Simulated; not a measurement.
# The CdS/CdSe superlattice along [001]: levels across the interface, part 3 of 3

Aim: core levels and layer-resolved states across the CdS/CdSe superlattice along [001]. Spin–orbit coupling is left out of the bands throughout.

DFT, LDA, plane-wave PAW, scalar-relativistic; PAW set soft_1.

So far, gap on the k-mesh (eV): step 3 (bands by layer) 0.576.

## Step 4: An end member: CdS

System of this step: CdS. It takes space group I-4m2 (No. 119, tetragonal). Conventional cell: a = 4.233 Å, b = 4.233 Å, c = 5.664 Å, α = 90.00°, β = 90.00°, γ = 90.00°. Nearest to Cd lie 4 S at 2.55 Å. S has 4 Cd at 2.55 Å nearest. Farther neighbours and most contacts between anions are not listed.

The pure end member fixes one end of the scale.

input.yaml

```yaml
crystal:
  lattice:
    - [4.2332865119, 0.0, 0.0]
    - [0.0, 4.2332865119, 0.0]
    - [0.0, 0.0, 5.6638516815]
  atoms:
    - { symbol: Cd, position: [0.0, 0.0, 0.0] }
    - { symbol: S, position: [0.5, 0.0, 0.25] }
    - { symbol: Cd, position: [0.5, 0.5, 0.5] }
    - { symbol: S, position: [0.0, 0.5, 0.75] }
kpoints:
  mp_grid: { grid: [8, 8, 6] }
scf:
  occupations: { method: fermi_dirac, width: 0.02 }
  n_extra_bands: 8
hamiltonian:
  xc: lda
  pseudopotentials: { kind: paw, paw: { folder: soft_1 }, xc_functional: pbe }
output:
  forces: true
  stress: true
  write_potential: true
  volumetric_format: []
  dos:
    projected: true
    de: 0.05
    e_range: [-30, 12]
    nscf_kmesh: { grid: [10, 10, 8] }
```

Run with:

```bash
$ dft run input.yaml --threads 4 --pin off --max-ram 11264MiB --backend cpu --events-out ev --progress --plain --runs-dir out
```

Numbers of over 12 decimals in the logs are rounded to 6 here.

Log:

```text
[...]
Crystal: 4 atoms, lattice volume = 101.500 Å³
Basis set: ecut = 420 eV, 1987 PW (Γ)
Bands: 34, of which v1, the nominal top of the filled ones, is band 26 counted from 1 (25 counted from 0)
Symmetry: 16 space group operations
[...]
k-points: 60 of 384 (time reversal used)
[...]
SCF iter   1: F=—  HF=-17977.436108 eV  |F-HF|=—  |Δ(HF+E_count)|=         —  Δρ=2.30e-2  dr2=4.33e-1  ethr=3.10e-3  ⟨swp⟩=7.7  Hψ=9454  notcnv=0
[...]
SCF iter   8: F=-17977.315550 eV  HF=-17977.315550 eV  |F-HF|=1.57e-9  |Δ(HF+E_count)|=   3.31e-8  Δρ=1.44e-6  dr2=3.55e-9  ethr=1.37e-10  ⟨swp⟩=6.4  Hψ=11836  notcnv=0
SCF 1 converged in 8 iterations: F = -17977.315550 eV  dr2 = 3.55e-9
[...]
SCF converged after 8 iterations
Free energy (F): -17977.315550 eV
[...]
Internal energy: -17977.315550 eV  (E = F + TS)
E sigma→0 (E₀):  -17977.315550 eV
Fermi energy:    6.759895 eV
[...]
--- Stress (GPa, compression-positive) ---
       -4.145587       0.000000      -0.000000
        0.000000      -4.145587       0.000000
       -0.000000      -0.000000      -2.911349
  P = ⅓ Tr σ = -3.7342 GPa (-37.342 kbar)
--- Band table (eV; the first three rows and the last of 60) ---
  k-point 0: bands = [... 22 lower, 4.3262, 6.2522, 6.2522, 6.4041, 7.1156, 9.5451, 10.1152, 12.6654, ... 4 higher]
  k-point 1: bands = [... 22 lower, 4.4399, 5.7197, 6.0979, 6.0979, 7.8732, 9.6638, 10.1718, 12.2686, ... 4 higher]
  k-point 2: bands = [... 22 lower, 4.7570, 4.8608, 5.7033, 5.7033, 8.8896, 9.9443, 10.2730, 11.4756, ... 4 higher]
  k-point 59: bands = [... 22 lower, 4.0587, 4.0587, 4.1855, 4.1855, 11.5844, 11.5844, 11.6992, 11.6992, ... 4 higher]
```

The job ended after 14 s (4 threads of Arm Neoverse V1, shared host; peak memory 0.47 GiB).

Numbers from this step:

```
free energy                                    : -17977.3156 eV
Fermi energy                                   : 6.760 eV
symmetry operations                            : 16
pressure                                       : -3.734 GPa
gap on the k-mesh                              : 0.7115 eV
share of occupied states in no projected shell : 0.0115 of the occupied states in the window
```

This run's widths, added to any smearing of the DOS itself: Gaussian 0.6 eV, Lorentzian 0.2 eV. The intensity by binding energy, zero at the valence-band maximum; values in % of the maximum within 13 eV:

```tsv
binding energy (eV)	21.2 eV	100 eV	1486.7 eV	5950 eV
-1.0	0.392	0.498	0.104	0.111
-0.5	0.759	0.967	0.166	0.172
0.0	3.13	4.00	0.539	0.521
0.5	11.6	14.8	1.83	1.74
1.0	21.0	26.9	3.21	3.11
1.5	23.4	30.1	3.53	3.59
2.0	19.9	25.7	3.06	3.31
2.5	11.8	15.6	2.06	2.57
3.0	5.74	7.97	1.42	2.35
3.5	8.09	11.4	2.06	4.06
4.0	11.8	16.5	2.70	5.84
4.5	4.36	5.96	1.19	2.21
5.0	1.31	1.59	0.775	0.936
5.5	1.36	1.51	1.14	1.22
6.0	2.57	2.73	2.48	2.57
6.5	11.9	12.6	12.2	12.7
7.0	55.1	56.2	56.3	57.1
7.5	98.0	98.0	97.7	97.6
8.0	31.7	31.8	31.1	31.0
8.5	4.34	4.45	4.28	4.32
9.0	1.58	1.70	1.57	1.63
9.5	0.868	1.03	0.888	0.971
10.0	0.559	0.818	0.618	0.749
10.5	0.393	0.889	0.541	0.794
11.0	-	1.95	0.858	1.70
11.5	-	14.2	5.17	12.2
12.0	-	26.5	9.45	23.3
12.5	-	6.09	2.20	5.47
13.0	-	1.03	0.427	0.917
13.5	-	0.466	0.219	0.408
```

Maxima picked by a test of local sharpness, so broad peaks and shoulders can be missing; peaks within 0.45 eV of a curve's cut are left out. Valence peaks, by row:

```tsv
photon energy (eV)	binding energy (eV)	height (% of the maximum within 13 eV)	main shell	its share (%)
21.2	7.444	100	Cd 4d	96.21
21.2	3.944	12.04	S 3p	92.22
21.2	1.444	23.46	S 3p	93.72
100	11.89	28.56	S 3s	91.17
100	7.444	100	Cd 4d	94.37
100	3.944	16.88	S 3p	85.41
100	1.444	30.18	S 3p	94.6
1487	11.89	10.2	S 3s	76.25
1487	7.444	100	Cd 4d	99.39
5950	11.89	24.91	S 3s	84.97
5950	7.444	100	Cd 4d	98.83
5950	3.944	5.986	Cd 5s	63.3
```

From the valence-band maximum. The planar mean, electrostatic potential by z:

```tsv
z (Å)	planar mean, electrostatic potential (eV)
0.00	-1.63
0.28	-1.24
0.57	-0.666
0.85	-0.982
0.99	-1.31
1.27	-1.73
1.56	-1.73
1.84	-1.31
2.12	-0.694
2.41	-0.910
2.69	-1.52
2.83	-1.63
3.12	-1.24
3.40	-0.666
3.68	-0.982
3.96	-1.57
4.25	-1.76
4.53	-1.57
4.67	-1.31
4.96	-0.694
5.24	-0.910
5.52	-1.52
```

Recipe: projected DOS times atomic cross section and asymmetry factor (unpolarised light, 54.7° from the beam), occupied states only, Fermi edge at 20 K, a Lorentzian width of 0.2 eV growing by 0 eV per eV of binding energy, and a resolution of 0.6 eV. Curves are cut 10 eV under the photon energy, above any shell that the free atom's threshold puts out of reach, or at the lower edge of the window: 10.8 eV at 21.2 eV, 13.8 eV at 100 eV, 13.8 eV at 1486.7 eV and 13.8 eV at 5950 eV. Matrix elements of the solid and inelastic losses aren't modelled, nor non-dipole terms, which matter above 3 keV.

How the area divides among the shells (%):

```tsv
shell	21.2 eV	100 eV	1486.7 eV	5950 eV
Cd 5s	0.0	0.9	1.0	4.9
Cd 4d	63.0	49.2	88.1	76.6
S 3s	0.0	12.5	6.3	15.1
S 3p	36.8	37.4	4.5	3.1
```

## Step 5: An end member: CdSe

System of this step: CdSe. It takes space group I-4m2 (No. 119, tetragonal). The conventional cell has a = 4.233 Å, b = 4.233 Å, c = 6.310 Å, α = 90.00°, β = 90.00°, γ = 90.00°. Nearest to Cd lie 4 Se at 2.64 Å. Nearest to Se lie 4 Cd at 2.64 Å. Farther neighbours and most contacts between anions are not listed.

The pure end member fixes one end of the scale.

input.yaml, the sections that differ from step 4:

```yaml
crystal:
  lattice:
    - [4.2332865119, 0.0, 0.0]
    - [0.0, 4.2332865119, 0.0]
    - [0.0, 0.0, 6.3096907157]
  atoms:
    - { symbol: Cd, position: [0.0, 0.0, 0.0] }
    - { symbol: Se, position: [0.5, 0.0, 0.25] }
    - { symbol: Cd, position: [0.5, 0.5, 0.5] }
    - { symbol: Se, position: [0.0, 0.5, 0.75] }
# kpoints, scf, hamiltonian, output: as in step 4
```

Log:

```text
[...]
Crystal: 4 atoms, lattice volume = 113.074 Å³
Basis set: ecut = 420 eV, 2205 PW (Γ)
Bands: 44, of which v1, the nominal top of the filled ones, is band 36 counted from 1 (35 counted from 0)
Symmetry: 16 space group operations
[...]
k-points: 60 of 384 (time reversal used)
[...]
SCF iter   1: F=—  HF=-27005.605920 eV  |F-HF|=—  |Δ(HF+E_count)|=         —  Δρ=4.71e-2  dr2=2.64e0  ethr=3.10e-3  ⟨swp⟩=6.4  Hψ=9686  notcnv=0
[...]
SCF iter   8: F=-27004.556376 eV  HF=-27004.556376 eV  |F-HF|=9.72e-9  |Δ(HF+E_count)|=   4.27e-7  Δρ=4.96e-6  dr2=2.51e-8  ethr=1.39e-10  ⟨swp⟩=14.2  Hψ=23107  notcnv=0
SCF 1 converged in 8 iterations: F = -27004.556376 eV  dr2 = 2.51e-8
[...]
SCF converged after 8 iterations
Free energy (F): -27004.556376 eV
[...]
Internal energy: -27004.556372 eV  (E = F + TS)
E sigma→0 (E₀):  -27004.556374 eV
Entropy (-TS):   -0.000004 eV (-0.001 meV/atom)
Fermi energy:    7.094236 eV
[...]
--- Stress (GPa, compression-positive) ---
       -1.863538       0.000000      -0.000000
        0.000000      -1.863538       0.000000
       -0.000000      -0.000000      -3.082469
  P = ⅓ Tr σ = -2.2698 GPa (-22.698 kbar)
--- Band table (eV; the first three rows and the last of 60) ---
  k-point 0: bands = [... 32 lower, 5.1900, 6.7722, 6.9571, 6.9571, 7.2116, 9.9776, 10.7968, 12.7186, ... 4 higher]
  k-point 1: bands = [... 32 lower, 5.2869, 5.9481, 6.8031, 6.8031, 8.0760, 10.0561, 10.8193, 12.3982, ... 4 higher]
  k-point 2: bands = [... 32 lower, 5.5618, 5.5618, 6.4221, 6.4221, 9.1000, 10.1981, 10.8676, 11.7440, ... 4 higher]
  k-point 59: bands = [... 32 lower, 4.6225, 4.6225, 4.6888, 4.6888, 11.5873, 11.5873, 11.8103, 11.8103, ... 4 higher]
```

Wall time 20 s (4 threads); peak memory 0.57 GiB.

Numbers from this step:

| Quantity | Value |
| --- | --- |
| free energy | -27004.5564 eV |
| Fermi energy | 7.094 eV |
| pressure | -2.270 GPa |
| gap on the k-mesh | 0.2545 eV |
| share of occupied states in no projected shell | 0.0109 of the occupied states in the window |

The DOS has structure finer than the step of the table below, so its rows give means over 1 eV, whole bins alone (the curve runs from -14.2 to 6.51 eV). Peaks (eV: height): total -12.3: 18.1, -7.8: 45.3, -7.6: 61.8, -4.1: 7.60; Cd 4d -7.8: 43.2, -7.6: 61.4; Se 4p -7.9: 1.97, -4.1: 4.64, -1.5: 4.12, 3.6: 0.697; Se 4s -12.3: 15.9; Cd 5s -12.3: 0.876, -4.1: 2.61, 3.4: 1.15.

* holds the states left over by the projection beside any projected weight of its own. The DOS by E, zero at the valence-band maximum; means over each step; values in states/eV/cell:

```tsv
E (eV)	total	Cd 4d	Se 4p	Se 4s	Cd 5s	Cd 5p*
-13	0.387	0.00814	5.9e-4	0.303	0.0749	1.3e-4
-12	3.61	0.233	0.00376	3.15	0.214	0.00242
-11	0	0	0	0	0	0
-10	0	0	0	0	0	0
-9	0	0	0	0	0	0
-8	16.6	16.0	0.471	0.0186	0.0371	0.0118
-7	3.42	3.18	0.0351	0.166	0.0354	0.00573
-6	0	0	0	0	0	0
-5	0.00217	0	0.00153	3.0e-5	5.7e-4	3.1e-5
-4	2.98	0.0847	1.83	0.0750	0.953	0.0347
-3	0.904	0.0515	0.591	0.0560	0.183	0.0228
-2	3.87	0.154	3.40	0.0321	0.109	0.177
-1	3.79	0.183	3.40	0.0122	0.0394	0.153
0	0.449	0.0268	0.408	5.8e-4	0.00166	0.0113
1	0.0455	5.4e-4	0.0144	0.00659	0.0230	9.7e-4
2	0.497	0.00221	0.140	0.0459	0.255	0.0535
3	2.01	0.00514	0.464	0.0841	0.817	0.641
4	2.13	0.00538	0.469	0.0266	0.680	0.952
5	2.62	0.00483	0.276	0.00523	0.277	2.06
6	2.96	0.00376	0.109	0.00263	0.0621	2.78
```

This run's widths, added to any smearing of the DOS itself: Gaussian 0.1 eV, Lorentzian 0.1 eV plus 0.08 an eV of depth. The intensity by binding energy, zero at the valence-band maximum; values in % of the maximum within 13 eV:

```tsv
binding energy (eV)	21.2 eV	60 eV	1486.7 eV	8047.8 eV	9251.7 eV
-1	1.55	0.234	0.359	0.713	0.786
0	8.39	0.423	1.07	2.34	2.55
1	94.2	1.97	9.22	21.9	23.8
2	82.7	1.76	8.31	21.4	23.6
3	19.7	1.21	3.10	10.1	11.7
4	51.8	2.10	7.36	29.1	34.4
5	6.09	2.27	2.77	4.93	5.47
6	4.99	5.65	5.85	6.94	7.22
7	21.7	33.1	33.4	36.3	37.2
8	47.9	68.6	68.7	68.7	68.7
9	6.04	8.48	8.70	10.4	10.9
10	2.10	2.91	3.30	6.76	7.69
11	1.09	1.68	2.72	12.3	15.0
12	-	2.32	7.54	56.1	69.3
13	-	1.31	4.14	30.5	37.6
14	-	0.571	1.25	7.57	9.29
```

Maxima picked by a test of local sharpness, so broad peaks and shoulders can be missing; peaks within 0.45 eV of a curve's cut are left out. Valence peaks, by row:

```tsv
photon energy (eV)	binding energy (eV)	height (% of the maximum within 13 eV)	main shell	its share (%)
21.2	7.711	66.98	Cd 4d	83.91
21.2	4.061	53.62	Se 4p	97.87
21.2	1.461	100	Se 4p	98.68
60	7.661	100	Cd 4d	99.91
1487	12.31	9.396	Se 4s	79.83
1487	7.661	100	Cd 4d	98.69
1487	4.061	7.557	Se 4p	55.12
8048	12.31	72.39	Se 4s	94.54
8048	7.661	100	Cd 4d	93.23
8048	4.061	29.91	Cd 5s	49.73
8048	1.461	23.92	Se 4p	82.92
9252	12.31	89.46	Se 4s	94.9
9252	7.661	100	Cd 4d	91.91
9252	4.061	35.42	Cd 5s	53.39
9252	1.461	26.06	Se 4p	82.06
```

From the valence-band maximum. The planar mean, electrostatic potential by z:

```tsv
z (Å)	planar mean, electrostatic potential (eV)
0.00	-1.92
0.14	-1.80
0.28	-1.48
0.56	-0.667
0.70	-0.443
0.84	-0.332
0.98	-0.151
1.12	0.0961
1.40	0.729
1.54	0.907
1.68	0.846
1.82	0.573
1.96	0.240
2.10	-0.033
2.38	-0.387
2.52	-0.530
2.66	-0.85
2.80	-1.27
2.94	-1.66
3.23	-1.89
3.37	-1.66
3.51	-1.27
3.65	-0.85
3.79	-0.530
4.07	-0.254
4.21	-0.033
4.35	0.240
4.49	0.573
4.63	0.846
4.77	0.907
5.05	0.402
5.19	0.0961
5.33	-0.151
5.47	-0.332
5.61	-0.443
5.89	-1.06
6.03	-1.48
6.17	-1.80
```

Recipe: projected DOS times atomic cross section and asymmetry factor (linear light, 0° from the polarisation), occupied states only, Fermi edge at 77 K, a Lorentzian width of 0.1 eV growing by 0.08 eV per eV of binding energy, and a resolution of 0.1 eV. Curves are cut 10 eV under the photon energy, above any shell that the free atom's threshold puts out of reach, or at the lower edge of the window: 11.2 eV at 21.2 eV, 14.2 eV at 60 eV, 14.2 eV at 1486.7 eV, 14.2 eV at 8047.8 eV and 14.2 eV at 9251.7 eV. Matrix elements of the solid and inelastic losses aren't modelled, nor non-dipole terms, which matter above 3 keV.

Share of each shell in the spectrum's area (%), by photon energy:

```tsv
shell	21.2 eV	60 eV	1486.7 eV	8047.8 eV	9251.7 eV
Cd 5s	0.0	0.2	1.2	7.0	8.0
Cd 4d	22.2	98.0	78.3	38.2	33.6
Se 4s	0.0	1.2	8.2	38.6	42.7
Se 4p	77.5	0.6	12.2	16.0	15.4
```

Cross sections used, in Mb an electron:

```tsv
shell	21.2 eV	60 eV	1486.7 eV	8047.8 eV	9251.7 eV
Cd 5s	0.0084	0.029	3.6e-4	1.4e-5	1.0e-5
Cd 4d	0.96	2.1	0.0026	1.1e-5	6.4e-6
Se 4s	-	0.091	0.0011	3.3e-5	2.4e-5
Se 4p	2.0	0.044	6.9e-4	7.5e-6	4.9e-6
```

## Step 6: Outcome

What this shows: No offset is given: the bulk runs kept a spacing along [001] that differs by 5.2 % from that of the relaxed layers, so they aren't the layers' strain state. A full set of core levels wasn't obtained in this session. At 21.2 eV the valence spectrum has its highest listed peaks within 10.8 eV at 1.5 eV (Se 4p) and 7.7 eV (Cd 4d). At 1486.7 eV the valence spectrum has its highest listed peak within 13 eV at 7.7 eV (Cd 4d). The shell named is the one with most of the intensity, cross sections included, not always the one with most states there. In the main run, from 1486.7 eV towards hard X-rays the Se 4s share grows by 16 points, as its cross section falls more slowly with photon energy than those of the shells it gains on. Semilocal functionals put filled localised shells such as Cd 4d too near the top of the filled states. Spin–orbit coupling is left out, which matters for the heavy atoms here.

[Logs are printed without paths, hosts, clocks, repeated set-up lines and the standing remarks that a program may print on its own settings, such as how far it seeks lower states.]

[Hosts, paths, dates, database ids (printed as entryN), source tags and the programs' standing remarks are cut or masked in the printed files.]

[Maps of the electrostatic potential energy from the program leave out the sawtooth potential of an applied field or a dipole correction, so their vacuum need not be flat; work functions include it.]
